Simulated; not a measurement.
# Bands by layer and vacuum level of the (211) face of fcc Ca (16-atom slab), part 3 of 3

Wanted: the bands by layer, the work function or ionisation potential, and valence spectra of the (211) face of fcc Ca (16-atom slab).

DFT, PBE, plane-wave PAW, default files, scalar-relativistic (the session's first sound run).

So far, work function, upper face (eV): step 3 (relaxing the atoms) 2.77; step 4 (bands by layer) 2.77.

## (5) With PBEsol

This step: DFT, PBEsol, plane-wave PAW, default files, scalar-relativistic.

The run is repeated with PBEsol on the same cell, to see how much the levels hang on the functional.

input.yaml reads:

```yaml
crystal:
  lattice:
    - [3.951595536, 0.0, 0.0]
    - [-7.903191072, 9.679392733, 0.0]
    - [0.0, 0.0, 31.1109105982]
  atoms:
    - { symbol: Ca, position: [0.0452590289, 0.0226295145, 0.7665014308] }
    - { symbol: Ca, position: [0.8847619542, 0.6923809771, 0.7334728336] }
    - { symbol: Ca, position: [0.7080544534, 0.3540272267, 0.6985662484] }
    - { symbol: Ca, position: [0.5405141134, 0.0202570567, 0.6628566245] }
    - { symbol: Ca, position: [0.3730715369, 0.6865357684, 0.6273772852] }
    - { symbol: Ca, position: [0.2083333337, 0.3541666668, 0.591666183] }
    - { symbol: Ca, position: [0.0416666667, 0.0208333333, 0.55499971] }
    - { symbol: Ca, position: [0.8749999997, 0.6874999998, 0.518333237] }
    - { symbol: Ca, position: [0.7083333337, 0.3541666668, 0.481666763] }
    - { symbol: Ca, position: [0.5416666667, 0.0208333333, 0.44500029] }
    - { symbol: Ca, position: [0.3749999997, 0.6874999998, 0.408333817] }
    - { symbol: Ca, position: [0.2102617965, 0.3551308982, 0.3726227148] }
    - { symbol: Ca, position: [0.04281922, 0.02140961, 0.3371433755] }
    - { symbol: Ca, position: [0.8752788799, 0.68763944, 0.3014337516] }
    - { symbol: Ca, position: [0.6985713791, 0.3492856896, 0.2665271664] }
    - { symbol: Ca, position: [0.5380743044, 0.0190371522, 0.2334985692] }
kpoints:
  mp_grid: { grid: [12, 12, 1] }
scf:
  occupations: { method: fermi_dirac, width: 0.05 }
  n_extra_bands: 38
hamiltonian:
  xc: pbesol
  pseudopotentials: { kind: paw }
output:
  forces: true
  write_potential: true
  volumetric_format: []
  eigenstates:
    kpoints:
      - [0.5, 0.0, 0.0]
      - [0.45, 0.0, 0.0]
      - [0.4, 0.0, 0.0]
      - [0.35, 0.0, 0.0]
      - [0.3, 0.0, 0.0]
      - [0.25, 0.0, 0.0]
      # [... 27 more points ...]
      - [0.375, -0.375, 0.0]
      - [0.4375, -0.4375, 0.0]
    e_range: [-8.0, 4.0]
    unfold:
      supercell_matrix: [[1, 0, 0], [0, 1, 0], [0, 0, 1]]
      layers:
        axis: 3
        edges: [0.104926, 0.319289, 0.414208, 0.585792, 0.68071, 0.895073]
```

The run is started by

```sh
dft run input.yaml --threads 4 --pin off --max-ram 14336MiB --backend cpu --events-out ev --progress --plain --runs-dir out
```

Run time: 4.7 min. Hardware: 4 threads of Arm Neoverse V2, shared host; peak memory 5.8 GiB; 19 min of CPU time.

Numbers from this step:

```
free energy               : -28697.0265 eV
energy at zero smearing   : -28696.9340 eV
smearing term TS          : 0.1849 eV
Fermi energy              : 1.655 eV
work function, upper face : 2.806 eV
work function, lower face : 2.806 eV
```

A(k,E), total over k along the path and E. Zero: Fermi level.

Ten even steps from '_' (0.1 eV⁻¹) to '@' (20.4 eV⁻¹), each cell a mean:
```
****++++**##************++++++++****######********##**++++++
******########****************##%%%%##**********####%%##****
%%@@@@%%####**####**++**@@@@@@@@@@%%##********######%%@@@@@@
########**++++====++++++%%%%####******++++++======++**##%%%%
******++++==--::::::==++++****++==--======--::::::----++**++
**++==--::::::::::::::--====++==--------::::::::::::----====
----::::::::::::::::::::++==------::::::::::::::::::::::--++
::::::......::::::::::::--::::::::::......::::::::::..::::--
....::::......::::::....__........::........::::::::::::::__
____..::......::::......____................::::::::::..____
______..::::............______........::::............______
________................__________....::..............______
____________............________________..........__________
____________________________________________________________
____________________________________________________________
____________________________________________________________
____________________________________________________________
____________________________________________________________
____________________________________________________________
____________________________________________________________
____________________________________________________________
____________________________________________________________
```
Columns: k along the path (Å⁻¹) from 0 to 3.47 (not evenly spaced); rows upwards: E (eV) from -7.7 to 1.82.

Peaks of A(k,E) at the labelled points: for each region the eleven nearest the zero at most, each over 6 % of that point's highest, and the highest may be left out; weight and spread sum the levels within three half widths or 0.3 eV, so near peaks share levels. Peaks of the spectral function, the first 40 of 71 rows:

```csv
point,weight on,E (eV),A (1/eV),weight near the peak,rms spread of levels (eV)
"(½,0)",total,-1.32,7,6,0.226
"(½,0)",total,-0.38,16.81,16,0.297
"(½,0)",total,0.58,18.56,22,0.319
"(½,0)",total,1.6,14.47,16,0.327
"(½,0)",top,-1.28,1.206,1.039,0.214
"(½,0)",top,-0.92,1.488,2.221,0.393
"(½,0)",top,-0.34,2.871,2.451,0.219
"(½,0)",top,0.6,4.236,4.444,0.268
"(½,0)",top,1.68,3.231,4.322,0.325
"(½,0)",middle,-1.46,2.084,1.839,0.253
"(½,0)",middle,-0.9,2.235,4.423,0.446
"(½,0)",middle,-0.38,5.049,4.818,0.301
"(½,0)",middle,0.06,3.853,6.723,0.404
"(½,0)",middle,0.56,5.031,6.096,0.328
"(½,0)",middle,1.58,3.858,3.726,0.259
Γ,total,-3.66,2.754,3,0.313
Γ,total,-3.16,2.587,2,0.243
Γ,total,-1.98,6.788,8,0.336
Γ,total,-1.52,5.79,7,0.354
Γ,total,-0.94,5.749,7,0.349
Γ,total,0.84,16.05,18,0.295
Γ,top,-3.64,0.522,0.569,0.293
Γ,top,-3.16,0.623,0.488,0.241
Γ,top,-1.96,1.272,1.504,0.363
Γ,top,-1.5,1.299,1.56,0.352
Γ,top,-0.96,1.232,1.503,0.34
Γ,top,1.14,3.538,4.39,0.323
Γ,middle,-3.9,0.895,0.551,0.102
Γ,middle,-3.14,0.805,0.682,0.376
Γ,middle,-2.22,2.018,1.651,0.21
Γ,middle,-1.5,1.726,1.675,0.319
Γ,middle,-0.92,1.646,1.739,0.323
Γ,middle,0.84,4.727,4.317,0.246
Γ,middle,1.5,3.378,3.608,0.322
"(0,½)",total,-3.26,5.158,5,0.243
"(0,½)",total,-2.74,4.138,5,0.367
"(0,½)",total,-1.34,4.023,4,0.268
"(0,½)",total,-0.92,5.432,5,0.312
"(0,½)",total,-0.08,11.11,11,0.282
"(0,½)",total,0.68,10.94,14,0.351
```

The planar mean, electrostatic potential oscillates, so the rows of the table below give means over windows of 1.15 Å about each position, cut where the curve ends. Its maxima inside the range that stand out by 2 % of the span (Å: eV): 9.9: -2.68, 11.1: -2.72, 12.1: -2.71, 13.3: -2.54, 14.4: -2.53, 15.6: -2.54, 16.7: -2.53, 17.9: -2.54, 19.0: -2.71, 20.0: -2.72, 21.2: -2.68. Its minima: 8.2: -3.48, 10.5: -3.00, 11.5: -3.02, 12.7: -2.98, 13.8: -2.92, 15.0: -2.93, 16.1: -2.93, 17.3: -2.92, 18.4: -2.98, 19.6: -3.02, 20.6: -3.00, 22.9: -3.48.

From the Fermi level. Planar mean, electrostatic potential against z; means over each step:

```csv
z (Å),"planar mean, electrostatic potential (eV)"
0.57,2.81
1.72,2.81
2.88,2.80
4.02,2.77
5.17,2.53
6.33,0.831
7.47,-2.92
8.62,-3.20
9.77,-2.87
10.92,-2.87
12.07,-2.86
13.22,-2.75
14.37,-2.73
15.52,-2.73
16.67,-2.73
17.82,-2.74
18.97,-2.86
20.12,-2.87
21.27,-2.87
22.42,-3.18
23.57,-3.01
24.72,0.628
25.87,2.50
27.02,2.77
28.17,2.80
29.32,2.81
30.47,2.81
```

Levels are drawn here with a half width of 0.2 eV, so heights of A(k,E) don't compare between steps with other widths.

Side by side:

```csv
quantity,this run,base run,difference
"work function, upper face (eV)",2.8059,2.775,0.0309
"work function, lower face (eV)",2.8059,2.775,0.0309
```

One result that differs is the work function, upper face, 2.81 eV against 2.77 eV.

## (6) Summary of results

- work function: 2.77 eV

The Fermi level of the (211) face of fcc Ca (16-atom slab) lies 2.77 eV below the vacuum. Only the strongest levels a point were stored, too few to count surface states. At 21.2 eV the valence spectrum has its highest listed peak within 10.8 eV at 0.1 eV (Ca 3d*). At 1486.7 eV the valence spectrum has its highest listed peak within 13 eV at 0.8 eV (Ca 4s), and the deeper Ca 3p line at 23.1 eV is higher still (without the spin–orbit splitting that a measurement shows). The shell named is the one with most of the intensity, cross sections included, not always the one with most states there. With PBEsol, the work function moves from 2.77 to 2.81 eV.

[Logs are printed without paths, hosts, clocks, repeated set-up lines and the standing remarks that a program may print on its own settings, such as how far it seeks lower states.]

[Hosts, paths, dates, database ids (printed as entryN), source tags and the programs' standing remarks are cut or masked in the printed files.]

[Maps of the electrostatic potential energy from the program leave out the sawtooth potential of an applied field or a dipole correction, so their vacuum need not be flat; work functions include it.]
